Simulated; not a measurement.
**Where As_F puts its levels in the gap of MgF2 (P4_2/mnm)**

Wanted: the transition levels of a substitutional impurity in MgF2 (P4_2/mnm), from a cell of 72 host atoms with 1 F taken out and 1 As put in.

Calculated with an electronic-structure code; place-levels on PBEsol runs: charge-transition levels and formation energies with image-charge correction and potential alignment at the atomic sites; PAW set soft_1.

### 1. The starting structure

The cell holds 72 atoms: 24 Mg, 47 F and 1 As. Cell: a = 9.279 Å, b = 9.279 Å, c = 9.191 Å, α = 90.0°, β = 90.0°, γ = 90.0°. It derives from MgF2 (space group P4_2/mnm). Nearest the centre at fractional (0.402, 0.598, 0.500): As28 at 0.00 Å, Mg25 at 1.99 Å, Mg62 at 2.00 Å, Mg68 at 2.00 Å, F48 at 2.58 Å, F35 at 2.82 Å, F9 at 2.82 Å, F29 at 2.82 Å.

Screening for the image-charge correction: ε∞ = (2.03, 2.03, 2.06), ε0 = (5.73, 5.73, 4.84), from a response run on this crystal (DFPT, PBEsol) at that run's own cell.

The cell's shortest repeat is 9.2 Å.

### 2. The runs of each charge state

Levels follow from differences of total energies between charge states, each relaxed by itself.

Random displacements of about 0.05 Å break the site symmetry at the start, so that the relaxation can reach a distorted minimum if there is one. Forces are taken at one point at (¼, ¼, ¼). The cell holds 2 electrons more than the neutral one, with a uniform background that keeps it neutral on the whole.

The sampling was tested on the host first: at the k-points planned (1x1x1 shifted 0.25 0.25 0.25) its energy lies 0.000 eV an atom from the dense-mesh value, under the bound of 0.02 eV set for this test; that bounds the host's error, not the defect's.

One of the inputs; charge, spin and start change from state to state.

Input file qm2.relax/input.yaml:

```yaml
crystal:
  lattice:
    - [9.27873723, 0.0, 0.0]
    - [0.0, 9.27873723, 0.0]
    - [0.0, 0.0, 9.19092355]
  atoms:
    - { symbol: Mg, position: [0.25, 0.25, 0.16666667] }
    - { symbol: Mg, position: [0.0, 0.0, 0.0] }
[... 4 atom lines left out ...]
    - { symbol: Mg, position: [0.25, 0.25, 0.5] }
[... 1 atom line left out ...]
    - { symbol: F, position: [0.34826869, 0.34826869, 0.33333333] }
[... 2 atom lines left out ...]
    - { symbol: F, position: [0.09826869, 0.40173131, 0.5] }
[... 2 atom lines left out ...]
    - { symbol: F, position: [0.34826869, 0.34826869, 0.66666667] }
[... 6 atom lines left out ...]
    - { symbol: F, position: [0.40173131, 0.59826869, 0.16666667] }
[... 2 atom lines left out ...]
    - { symbol: Mg, position: [0.25, 0.75, 0.5] }
[... 1 atom line left out ...]
    - { symbol: F, position: [0.34826869, 0.84826869, 0.33333333] }
    - { symbol: As, position: [0.40173131, 0.59826869, 0.5] }
    - { symbol: F, position: [0.15173131, 0.65173131, 0.33333333] }
[... 1 atom line left out ...]
    - { symbol: Mg, position: [0.25, 0.75, 0.83333333] }
[... 1 atom line left out ...]
    - { symbol: F, position: [0.34826869, 0.84826869, 0.66666667] }
    - { symbol: F, position: [0.40173131, 0.59826869, 0.83333333] }
    - { symbol: F, position: [0.15173131, 0.65173131, 0.66666667] }
[... 12 atom lines left out ...]
    - { symbol: F, position: [0.59826869, 0.40173131, 0.5] }
[... 12 atom lines left out ...]
    - { symbol: Mg, position: [0.75, 0.75, 0.5] }
    - { symbol: Mg, position: [0.5, 0.5, 0.33333333] }
[... 2 atom lines left out ...]
    - { symbol: F, position: [0.65173131, 0.65173131, 0.33333333] }
    - { symbol: F, position: [0.59826869, 0.90173131, 0.5] }
[... 1 atom line left out ...]
    - { symbol: Mg, position: [0.5, 0.5, 0.66666667] }
[... 2 atom lines left out ...]
    - { symbol: F, position: [0.65173131, 0.65173131, 0.66666667] }
    - { symbol: F, position: [0.59826869, 0.90173131, 0.83333333] }
  host:
    repeats: [2, 2, 3]
    atoms:
      - { symbol: Mg, position: [0.5, 0.5, 0.5] }
      - { symbol: Mg, position: [0.0, 0.0, 0.0] }
      - { symbol: F, position: [0.69653738, 0.69653738, 0.0] }
      - { symbol: F, position: [0.80346262, 0.19653738, 0.5] }
      - { symbol: F, position: [0.30346262, 0.30346262, 0.0] }
      - { symbol: F, position: [0.19653738, 0.80346262, 0.5] }
total_charge: -2
basis:
  ecutwfc: 420
  xc_grid: 2
hamiltonian:
  xc: pbesol
  pseudopotentials: { kind: paw, paw: { folder: soft_1 }, xc_functional: pbe }
kpoints:
  mp_grid: { grid: [1, 1, 1], shift: [0.25, 0.25, 0.25] }
scf:
  occupations: { method: fixed }
  max_iter: 80
output:
  forces: true
  charged_corrections:
    epsilon: [2.03, 2.03, 2.06]
    static_epsilon: [5.73, 5.73, 4.84]
    defect_position: [0.401731, 0.598269, 0.5]
relax:
  f_tol: 0.02
  max_steps: 80
  random_displacement: { amplitude: 0.05, seed: 1494 }
checkpoint:
  write: "../qm2.relax.run"
  compress: false
  write_wavefunctions: true
  write_every: 100000
```

Command:

```
$ dft run input.yaml --threads 4 --pin off --max-ram 15073MiB --backend cpu --events-out ev --progress --plain --runs-dir out
```

The relaxed structure is kept and the sampling changed to a 2×2×2 shifted mesh.

The run of this state that the levels use, under PBEsol:

Input file qm2.point/input.yaml:

```yaml
crystal:
  checkpoint: "../qm2.relax.run"
  host: checkpoint
total_charge: -2
basis:
  ecutwfc: 420
  xc_grid: 2
hamiltonian:
  xc: pbesol
  pseudopotentials: { kind: paw, paw: { folder: soft_1 }, xc_functional: pbe }
kpoints:
  mp_grid: { grid: [2, 2, 2], shift: [0.5, 0.5, 0.5] }
scf:
  occupations: { method: fermi_dirac, width: 0.01 }
  max_iter: 80
output:
  forces: true
  eigenvalues: true
  charged_corrections:
    epsilon: [2.03, 2.03, 2.06]
    static_epsilon: [5.73, 5.73, 4.84]
    defect_position: [0.401731, 0.598269, 0.5]
  eigenstates: { localisation: true }
  populations: true
checkpoint:
  read: "../qm2.relax.run"
  write: "../qm2.point.run"
  compress: false
  write_wavefunctions: false
  write_every: 100000
```

Relaxations under PBEsol at one point at (¼, ¼, ¼); times on 4 threads of Arm Neoverse V1, shared host:

| charge | moment (μB) | occupations | outcome | steps | largest displacement against the far atoms (Å) | time |
| --- | --- | --- | --- | --- | --- | --- |
| −2 | 0 | fixed | converged | 12 | 1.20 | 2.9 min |
| −1 | 1 | fixed | converged | 8 | 0.51 | 4.2 min |
| 0 | 0 | fixed | converged | 14 | 0.59 | 3.7 min |
| 0 | 2 | fixed | converged | 7 | 0.49 | 3.6 min |
| +1 | 1 | fixed | converged | 16 | 0.69 | 11 min |
| +1 | 3 | fixed | converged | 11 | 0.79 | 5.5 min |

Single points under PBEsol at a 2×2×2 shifted mesh; times on 4 threads of Arm Neoverse V1, shared host:

| charge | moment (μB) | occupations | outcome | time |
| --- | --- | --- | --- | --- |
| −2 | 0 | fermi-dirac | converged | 94 s |
| −1 | 1 | fermi-dirac | converged | 4.5 min |
| 0 | 0 | fermi-dirac | converged | 1.7 min |
| 0 | 2 | fermi-dirac | converged | 3.9 min |
| +1 | 1 | fermi-dirac | converged | 3.1 min |
| +1 | 3 | fermi-dirac | converged | 3.5 min |

Distances (Å) from As28 to the nearest atoms after relaxation with PBEsol:

| charge | moment (μB) | 1. | 2. | 3. | 4. | 5. | 6. |
| --- | --- | --- | --- | --- | --- | --- | --- |
| −2 | 0 | Mg 2.36 | Mg 2.49 | Mg 2.49 | Mg 2.53 | F 2.85 | F 2.93 |
| −1 | 1 | Mg 2.30 | Mg 2.38 | Mg 2.38 | F 2.94 | F 2.95 | F 2.95 |
| 0 | 0 | F 2.21 | Mg 2.34 | Mg 2.45 | Mg 2.45 | F 2.88 | F 2.89 |
| 0 | 2 | Mg 2.31 | Mg 2.45 | Mg 2.45 | F 2.94 | F 2.94 | F 2.94 |
| +1 | 1 | F 1.99 | Mg 2.37 | Mg 2.57 | Mg 2.57 | F 2.74 | F 2.74 |
| +1 | 3 | Mg 2.48 | F 2.58 | F 2.58 | Mg 2.60 | Mg 2.60 | F 2.61 |

### 3. place-levels, PBEsol

A charged cell interacts with its images and the background, and its potential has another zero than the host's. place-levels removes the first by a point-charge model, screened by the static dielectric constant since the ions have relaxed around the charge, and the second by comparing potentials at atoms far from the defect.

The host is a run of the defect-free crystal in the same cutoffs, grids and k-points, so that basis and sampling errors cancel in part in the differences. Its band edges come from a run of the primitive cell that searches the zone for them. The host is run in a cell of 18 atoms on a matching mesh. Chemical potentials are energies per atom of F (F2 molecule) and As (grey arsenic (A7)), run with the same functional and cutoff.

Input file levels.point.yaml:

```yaml
host:
  run: host.point.run
  levels_from: { run: edges.point.run }
states: [qm2.point.run, qm1_M1.point.run, q0.point.run, q0_M2.point.run, qp1_M1.point.run, qp1_M3.point.run]
geometry_from:
  qm2.point.run: qm2.relax.run
  qm1_M1.point.run: qm1_M1.relax.run
  q0.point.run: q0.relax.run
  q0_M2.point.run: q0_M2.relax.run
  qp1_M1.point.run: qp1_M1.relax.run
  qp1_M3.point.run: qp1_M3.relax.run
  host.point.run: host.relax.run
chemical_potentials:
  F:
    energy: -797.650638
    dataset: "<sha256 of the dataset>"
  As:
    energy: -4813.029612
    dataset: "<sha256 of the dataset>"
epsilon: [2.03, 2.03, 2.06]
static_epsilon: [5.73, 5.73, 4.84]
vertical:
  - { from: qm2.point.run, to: qm2.point_neutral.run }
  - { from: qm1_M1.point.run, to: qm1_M1.point_neutral.run }
  - { from: qp1_M1.point.run, to: qp1_M1.point_neutral.run }
  - { from: qp1_M3.point.run, to: qp1_M3.point_neutral.run }
```

Command:

```
$ dft place-levels levels.point.yaml -- --threads 4 --pin off --max-ram 15073MiB
```

Numbers of over 12 decimals in the logs are rounded to 6 here.

The log of the run:

```text
[... repeated set-up lines and file paths are left out, and long positions are rounded to six places ...]
(+1/0) 3.442 eV above the valence edge, 3.445 eV under the conduction edge
(0/-1) 5.108 eV above the valence edge, 1.779 eV under the conduction edge
(-1/-2) 5.629 eV above the valence edge, 1.259 eV under the conduction edge
formation energy of charge +1: +6.847 eV with the Fermi level at the valence edge
formation energy of charge 0: +10.289 eV with the Fermi level at the valence edge
formation energy of charge -1: +15.397 eV with the Fermi level at the valence edge
formation energy of charge -2: +21.026 eV with the Fermi level at the valence edge
vertical -2 to 0: no energy, since no alignment is typed
  the change from vertical[0].from (qm2.point.run) to vertical[0].to (qm2.point_neutral.run): by its potential at epsilon [2.03, 2.03, 2.06] it stands at 0.473 0.705 0.500, with an rms radius of about 2.2 Å (1.2 1.1 1.4 Å across the planes of the cell's [...]
vertical -1 to 0: no energy, since no alignment is typed
  the change from vertical[1].from (qm1_M1.point.run) to vertical[1].to (qm1_M1.point_neutral.run): by its potential at epsilon [2.03, 2.03, 2.06] it stands at 0.356 0.574 0.499, with an rms radius of about 1.9 Å (1.1 1.1 1.1 Å across the planes of the cell's [...]
vertical +1 to 0: no energy, since no alignment is typed
  the change from vertical[2].from (qp1_M1.point.run) to vertical[2].to (qp1_M1.point_neutral.run): by its potential at epsilon [2.03, 2.03, 2.06] it stands at 0.342 0.565 0.500, with an rms radius of about 1.9 Å (0.9 0.9 1.4 Å across the planes of the cell's [...]
vertical +1 to 0: no energy, since no alignment is typed
  the change from vertical[3].from (qp1_M3.point.run) to vertical[3].to (qp1_M3.point_neutral.run): by its potential at epsilon [2.03, 2.03, 2.06] it stands at 0.440 0.665 0.499, with an rms radius of about 1.9 Å (1.2 1.2 1.0 Å across the planes of the cell's [...]
  edges by pbesol of host.levels_from (edges.point.run), its mesh sampled to repeats of 27.57 Å (the valence edge +0.099 eV and the conduction edge -0.585 eV from those of the host's own run), gap 6.887 eV; the host is sampled to repeats of 26.12 Å
  the defect's cells are sampled to repeats of 26.12 Å, like sampling
  charge +1: -88441.5094 eV with its correction of +0.655 eV, at epsilon [5.73, 5.73, 4.84], aligned at sites: +0.2480 eV, mean over 39 atomic sites at or beyond 4.60 Å from the defect at [0.4017, 0.5983, 0.5000], with +0.000000 for the charge's moments and [...]
  charge 0: +0.000 eV for its dipole among its images, +0.000 omitted
  charge -1: -88428.5489 eV with its correction of +0.103 eV, at epsilon [5.73, 5.73, 4.84], aligned at sites: +0.3040 eV, mean over 39 atomic sites at or beyond 4.60 Å from the defect at [0.4017, 0.5983, 0.5000], with -0.011174 for the charge's moments and [...]
  charge -2: -88420.7152 eV with its correction of +0.770 eV, at epsilon [5.73, 5.73, 4.84], aligned at sites: +0.4291 eV, mean over 39 atomic sites at or beyond 4.60 Å from the defect at [0.4017, 0.5983, 0.5000], with -0.002313 for the charge's moments and [...]
  charge +1: states[4] (qp1_M1.point.run) stands 0.050 eV higher, with a moment of 1.00 μB against 3.00
  charge 0: states[2] (q0.point.run) stands 0.369 eV higher, with a moment of 0.00 μB against 2.00
  of states[5] (qp1_M3.point.run): its displacements don't fall off away from the defect: farther atoms stand 0.074 Å off the host's places. [...]
  of states[3] (q0_M2.point.run): its displacements don't fall off away from the defect: farther atoms stand 0.068 Å off the host's places. [...]
  of states[1] (qm1_M1.point.run): its displacements don't fall off away from the defect: farther atoms stand 0.067 Å off the host's places. [...]
  of states[0] (qm2.point.run): it parts from the run that its charge is read beside by 2 carriers, of which the mean alone is read, by its potential at epsilon [2.03, 2.03, 2.06], taken for that of held ions (one typed too small widens it): that is narrow, [...]
  of states[4] (qp1_M1.point.run): its displacements don't fall off away from the defect: farther atoms stand 0.073 Å off the host's places. [...]
  of states[2] (q0.point.run): its displacements don't fall off away from the defect: farther atoms stand 0.081 Å off the host's places. [...]
  of vertical[0].from (qm2.point.run): its displacements don't fall off away from the defect: farther atoms stand 0.096 Å off the host's places. [...]
  vertical[0].to (qm2.point_neutral.run): levels filled in part (TS 0.026 eV): its energy is of no whole electron's
  of vertical[0].to (qm2.point_neutral.run): its displacements don't fall off away from the defect: farther atoms stand 0.096 Å off the host's places. [...]
  of vertical[1].from (qm1_M1.point.run): its displacements don't fall off away from the defect: farther atoms stand 0.067 Å off the host's places. [...]
  vertical[1].to (qm1_M1.point_neutral.run): levels filled in part (TS 0.017 eV): its energy is of no whole electron's
  of vertical[1].to (qm1_M1.point_neutral.run): its displacements don't fall off away from the defect: farther atoms stand 0.067 Å off the host's places. [...]
  of vertical[2].from (qp1_M1.point.run): its displacements don't fall off away from the defect: farther atoms stand 0.073 Å off the host's places. [...]
  of vertical[2].to (qp1_M1.point_neutral.run): its displacements don't fall off away from the defect: farther atoms stand 0.073 Å off the host's places. [...]
  of vertical[3].from (qp1_M3.point.run): its displacements don't fall off away from the defect: farther atoms stand 0.074 Å off the host's places. [...]
  vertical[3].to (qp1_M3.point_neutral.run): levels filled in part (TS 0.032 eV): its energy is of no whole electron's
  of vertical[3].to (qp1_M3.point_neutral.run): its displacements don't fall off away from the defect: farther atoms stand 0.074 Å off the host's places. [...]
```

Run time: 0.8 s. Hardware: 4 threads of Arm Neoverse V1, shared host.

(Continued in part 2 of 2.)

[Logs are printed without paths, hosts, clocks, repeated set-up lines and the standing remarks that a program may print on its own settings, such as how far it seeks lower states.]

[Hosts, paths, dates, database ids (printed as entryN), source tags and the programs' standing remarks are cut or masked in the printed files.]

[Where a table of states has a column of steps, it counts the stored structures, which are thinned; the runs took as many ionic steps or more.]

[A defect's name tells the site on which it was built; relaxed atoms can leave that site.]

[For some hosts the program warned that the k-mesh of the response run may be too coarse for force constants and the static dielectric constant; such warnings are not shown here.]
